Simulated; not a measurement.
# The valence band of VGe3 as photoemission sees it, part 6 of 6

What would valence photoemission of VGe3 look like, and what sets its shape?

DFT, PBE, plane-wave PAW, default files, scalar-relativistic (the session's first sound run).

So far, pressure (GPa): step 2 (self-consistent run, DOS and bands, PBE) 28.5; step 4 (antiparallel moments, PBE) 28.5; step 5 (with LDA) 17.5; step 6 (with PBEsol) 22.0; step 7 (without spin, PBE) 27.2.

The database entry behind the starting cell is an old determination (1944), so it need not match the best structure at ambient conditions.

## 9. Other settings

This step: DFT, PBE, plane-wave PAW, default files, scalar-relativistic; changed: scf.mixing.preconditioner = "kerker", basis.ecutwfc = "800 eV", scf.lower_state_search = "light".

Some settings are changed to see whether the read-outs move.

input.yaml reads:

```yaml
crystal:
  lattice:
    - [4.768, 0.0, 0.0]
    - [0.0, 4.768, 0.0]
    - [0.0, 0.0, 4.768]
  atoms:
    - { symbol: Ge, position: [0.0, 0.5, 0.25] }
    - { symbol: Ge, position: [0.0, 0.5, 0.75] }
    - { symbol: Ge, position: [0.5, 0.25, 0.0] }
    - { symbol: Ge, position: [0.75, 0.0, 0.5] }
    - { symbol: Ge, position: [0.5, 0.75, 0.0] }
    - { symbol: Ge, position: [0.25, 0.0, 0.5] }
    - { symbol: V, position: [0.5, 0.5, 0.5], spin: 2.0 }
    - { symbol: V, position: [0.0, 0.0, 0.0], spin: 2.0 }
magnetization:
  spin_polarized: true
kpoints:
  mp_grid: { grid: [8, 8, 8] }
scf:
  occupations: { method: fermi_dirac, width: 0.05 }
  n_extra_bands: 20
  mixing: { preconditioner: kerker }
  lower_state_search: light
hamiltonian:
  xc: pbe
  pseudopotentials: { kind: paw }
output:
  forces: true
  stress: true
  dos:
    projected: true
    de: 0.05
    e_range: [-30, 12]
    nscf_kmesh: { grid: [12, 12, 12] }
basis:
  ecutwfc: "800 eV"
```

Launch:

```bash
> dft run input.yaml --threads 4 --pin off --max-ram 12288MiB --backend cpu --events-out ev --progress --plain --runs-dir out
```

Numbers of over 12 decimals in the logs are rounded to 6 here.

Log:

```text
[...]
Crystal: 8 atoms, lattice volume = 108.395 Å³
Basis set: ecut = 800 eV, 5497 PW (Γ), exchange–correlation on 90×90×90 points (8 copies of the dense FFT grid, shifted against one another)
Bands: 75, of which v1, the nominal top of the filled ones, is band 55 counted from 1 (54 counted from 0)
Symmetry: 48 space group operations
[...]
k-points: 35 of 512
[...]
Starting moments: Σ|m| = 4 μB on 2 of 8 sites
[...]
SCF iter  13: F=-31591.301337 eV  HF=-31591.301337 eV  |F-HF|=9.09e-11  |Δ(HF+E_count)|=  6.91e-10  Δρ=1.33e-7 (↑1.33e-7 ↓1.02e-7)  dr2=8.01e-11  dr2_m=3.02e-13  M=2.621 μB ∫|m|=2.888 μB  ethr=5.34e-12  ⟨swp⟩=6.1  Hψ=19258  notcnv=0
SCF 1 converged in 13 iterations: F = -31591.301337 eV  dr2 = 8.01e-11
[...]
SCF converged after 13 iterations
Magnetization: 2.6212 μB (56.3106 up, 53.6894 down)
Absolute magnetization: 2.8812 μB (∫|ρ↑−ρ↓|, with the PAW one-centre terms)
[...]
Per-site moments (μB) at R_I (Å): [(-0.00318912, 0.983400), (-0.00318912, 0.983400), (-0.00318912, 0.983400), (-0.00318912, 0.983400), (-0.00318912, 0.983400), (-0.00318912, 0.983400), (1.096447, 1.099475), (1.096447, 1.099475)]
Free energy (F): -31591.301337 eV
[...]
Internal energy: -31591.262871 eV  (E = F + TS)
E sigma→0 (E₀):  -31591.282104 eV
Entropy (-TS):   -0.038466 eV (-4.808 meV/atom)
Fermi energy:    16.907710 eV
[...]
--- Stress (GPa, compression-positive) ---
       28.468923       0.000000       0.000000
        0.000000      28.468923      -0.000000
        0.000000      -0.000000      28.468923
  P = ⅓ Tr σ = 28.4689 GPa (284.689 kbar)
--- Band table (eV; the first three rows and the last of 70) ---
  k-point 0 ↑: bands = [... 51 lower, 14.4109, 14.4109, 15.9218, 15.9218, 15.9218, 17.6431, 17.6431, 17.6431, ... 16 higher]
  k-point 1 ↑: bands = [... 51 lower, 15.1226, 15.2394, 15.8175, 15.9719, 15.9719, 16.6971, 17.5388, 17.5388, ... 16 higher]
  k-point 2 ↑: bands = [... 51 lower, 15.5387, 15.9868, 15.9868, 16.2519, 16.2519, 16.6339, 17.3004, 17.3004, ... 16 higher]
  k-point 34 ↓: bands = [... 51 lower, 16.9773, 16.9773, 16.9773, 16.9773, 16.9773, 19.0413, 19.0413, 19.0413, ... 16 higher]
```

The job ended after 40 s (4 threads of AMD EPYC 9R14 (Zen 4), shared host; peak memory 1.9 GiB; 2.6 min of CPU time).

Numbers from this step:

```yaml
free_energy: -31591.3013 eV
energy_at_zero_smearing: -31591.2821 eV
smearing_term_ts: 0.03847 eV
fermi_energy: 16.91 eV
magnetization: 2.621 μB
absolute_magnetization: 2.881 μB
site_moments: -0.003189, -0.003189, -0.003189, -0.003189, -0.003189, -0.003189, 1.096, 1.096 μB
pressure: 28.47 GPa
dos_at_the_fermi_level: 4.521 states/eV/cell
```

Simulated valence spectra by photon energy, shown to 13 eV, since a deeper line would dwarf them at some energies; the 100 % can be that line's tail at the edge; this run's widths, added to any smearing of the DOS itself: Gaussian 0.6 eV, Lorentzian 0.2 eV plus 0.03 an eV of depth. The intensity by binding energy, zero at the Fermi level; values in % of the maximum within 13 eV:

```
binding energy (eV)  21.2 eV  40.8 eV  1486.7 eV  8047.8 eV  9251.7 eV
               -1.0     2.77     2.59       5.62       2.91       2.80
               -0.5     8.62     8.18       12.5       7.60       7.34
                0.0     45.7     44.1       53.9       35.9       34.9
                0.5     97.3     97.0       98.8       62.0       60.0
                1.0     76.8     75.4       83.8       54.5       52.8
                1.5     57.5     52.0       77.6       53.8       52.0
                2.0     60.7     52.1       86.3       57.1       54.8
                2.5     53.2     40.8       87.0       56.6       53.9
                3.0     48.8     32.8       94.6       64.5       61.5
                3.5     39.7     24.6       89.9       67.4       64.9
                4.0     32.7     18.5       86.9       71.0       68.8
                4.5     25.5     13.4       76.6       66.0       64.2
                5.0     24.9     12.2       78.7       68.2       66.4
                5.5     23.1     10.5       73.9       62.4       60.6
                6.0     17.1     7.28       59.7       51.3       49.9
                6.5     10.9     5.66       56.5       62.2       61.8
                7.0     12.0     6.76       78.8       96.6       96.6
                7.5     12.1     6.33       79.9       96.4       96.3
                8.0     11.1     5.59       71.9       84.9       84.8
                8.5     9.59     4.90       63.8       74.6       74.4
                9.0     8.46     4.44       59.3       69.5       69.4
                9.5     7.92     4.29       59.5       70.4       70.4
               10.0     8.43     4.64       67.4       81.3       81.3
               10.5     9.30     5.10       78.6       95.8       95.9
               11.0     6.89     4.17       71.1       85.5       85.5
               11.5        -     2.97       61.3       73.0       73.1
               12.0        -     2.72       67.6       81.7       81.9
               12.5        -     2.37       65.5       78.6       78.7
```

Maxima picked by a test of local sharpness, so broad peaks and shoulders can be missing; peaks within 0.45 eV of a curve's cut are left out. Valence peaks, by row:

```
photon energy (eV)  binding energy (eV)  height (% of the maximum within 13 eV)  main shell  its share (%)
              21.2                 10.5                                   9.317       Ge 4p          70.98
              21.2                  1.9                                   61.36        V 3d          72.85
              21.2                  0.6                                     100        V 3d          85.68
              40.8                 24.9                                   86.85       Ge 3d          99.72
              40.8                  1.8                                   53.54        V 3d          95.96
              40.8                  0.6                                     100        V 3d          97.91
              1487                 24.9                                    4701       Ge 3d          99.97
              1487                12.15                                   68.53       Ge 4s             64
              1487                 10.6                                   79.26       Ge 4s          63.91
              1487                 7.25                                   81.71       Ge 4s          63.35
              1487                 5.05                                   78.72       Ge 4p          57.49
              1487                  3.7                                   90.41       Ge 4p          61.96
              1487                 2.95                                    94.9       Ge 4p          66.27
              1487                    2                                   86.36       Ge 4p          54.79
              1487                  0.6                                     100       Ge 4p          39.35
              8048                 24.9                                   417.6       Ge 3d          99.63
              8048                12.15                                   82.95       Ge 4s          87.88
              8048                 10.6                                   96.56       Ge 4s          87.18
              8048                  7.2                                     100       Ge 4s          86.25
              8048                    5                                   68.26       Ge 4s          60.58
              8048                 3.85                                   71.68       Ge 4s          54.97
              8048                  1.9                                   57.55       Ge 4s          51.91
              8048                 0.55                                   62.28       Ge 4s          58.73
              9252                 24.9                                   327.2       Ge 3d          99.54
              9252                12.15                                   83.09       Ge 4s          89.04
              9252                 10.6                                   96.64       Ge 4s          88.41
              9252                  7.2                                     100       Ge 4s          87.54
              9252                    5                                   66.42       Ge 4s          63.18
              9252                  3.9                                   69.35       Ge 4s          58.26
              9252                 1.85                                   55.37       Ge 4s           55.5
              9252                 0.55                                   60.29       Ge 4s          61.57
```

Spectra as before, but with a recipe of its own (widths, and in some runs the light), which changes peak heights and what is resolved: Gaussian 0.6 eV, Lorentzian 0.2 eV plus 0.03 times the binding energy, linear light, analyser at 54.7°, Fermi edge at 300 K; some photon energies differ too.

The two runs compared:

```
                               quantity  this run  base run  difference
DOS at the Fermi level (states/eV/cell)    4.5205    4.5224    -0.00190
```

The free energy moves by 1.7 meV an atom against the base run, the DOS at the Fermi level from 4.52 to 4.52 states/eV.

## 10. Results

| Property | Result |
| --- | --- |
| least gap on the mesh and the path | under 0.05 eV or none |
| strongest listed peak within 13 eV of the zero, at 1486.7 eV | 0.6 eV binding, led by Ge 4p |
| strongest listed peak within 13 eV of the zero, at 21.2 eV | 0.6 eV binding, mostly V 3d |
| V 3d centre of the filled part | -2.24 eV (4.2 states an atom) |
| PBE (37 s on 4 threads) | no clear gap, highest Al Kα peak within 13 eV at 0.6 eV (Ge 4p) |
| spin–orbit (7.2 min on 4 threads) | no clear gap, highest Al Kα peak within 13 eV at 0.6 eV (Ge 4p) |
| antiparallel start, ending at a net 2.6 μB (36 s on 4 threads) | no clear gap, highest Al Kα peak within 13 eV at 0.5 eV (Ge 4p) |
| LDA (28 s on 4 threads) | no clear gap, highest Al Kα peak within 13 eV at 0.3 eV (Ge 4p) |
| PBEsol (27 s on 4 threads) | no clear gap, highest Al Kα peak within 13 eV at 0.5 eV (Ge 4p) |
| without spin (12 s on 4 threads) | no clear gap, highest Al Kα peak within 13 eV at 0.3 eV (Ge 4p) |
| other settings (40 s on 4 threads) | no clear gap, highest Al Kα peak within 13 eV at 0.6 eV (Ge 4p) |

VGe3 is without a gap at the base level, and its valence spectrum changes with photon energy as the shells' cross sections do. At 21.2 eV the valence spectrum has its highest listed peaks within 10.8 eV at 0.6 eV (V 3d), 1.9 eV (V 3d) and 2.9 eV (V 3d). At 1486.7 eV the valence spectrum has its highest listed peaks within 13 eV at 0.6 eV (mixed, Ge 4p leading), 1.9 eV (Ge 4p), 2.9 eV (Ge 4p), 3.8 eV (Ge 4p) and 7.0 eV (Ge 4s), and the deeper Ge 3d line at 24.9 eV is higher still (without the spin–orbit splitting that a measurement shows). The shell named is the one with most of the intensity, cross sections included, not always the one with most states there. In the main run, from 1486.7 eV towards hard X-rays the Ge 4s share grows by 39 points, as its cross section falls more slowly with photon energy than those of the shells it gains on. At 21.2 eV the area is led by V 3d (61 %), at 8047.8 eV by Ge 4s (43 %), since cross sections fall faster with photon energy for shells of higher angular momentum. These are Kohn–Sham levels; self-energy shifts and satellites are missing. Semilocal functionals underbind filled localised shells, so the Ge 3d peak should lie deeper in a measurement, and spin–orbit coupling splits d and f lines of heavy atoms. Each run has its own recipe for the spectra (widths, photon energies, in some runs the light), so peak heights and places can differ between runs for that reason too. The state is magnetic, reached from one typed start.

[Logs are printed without paths, hosts, clocks, repeated set-up lines and the standing remarks that a program may print on its own settings, such as how far it seeks lower states.]

[Hosts, paths, dates, database ids (printed as entryN), source tags and the programs' standing remarks are cut or masked in the printed files.]

[Maps of the electrostatic potential energy from the program leave out the sawtooth potential of an applied field or a dipole correction, so their vacuum need not be flat; work functions include it.]

[Peak lists hold at most the 14 tallest peaks of each spectrum; further lines can be left out.]
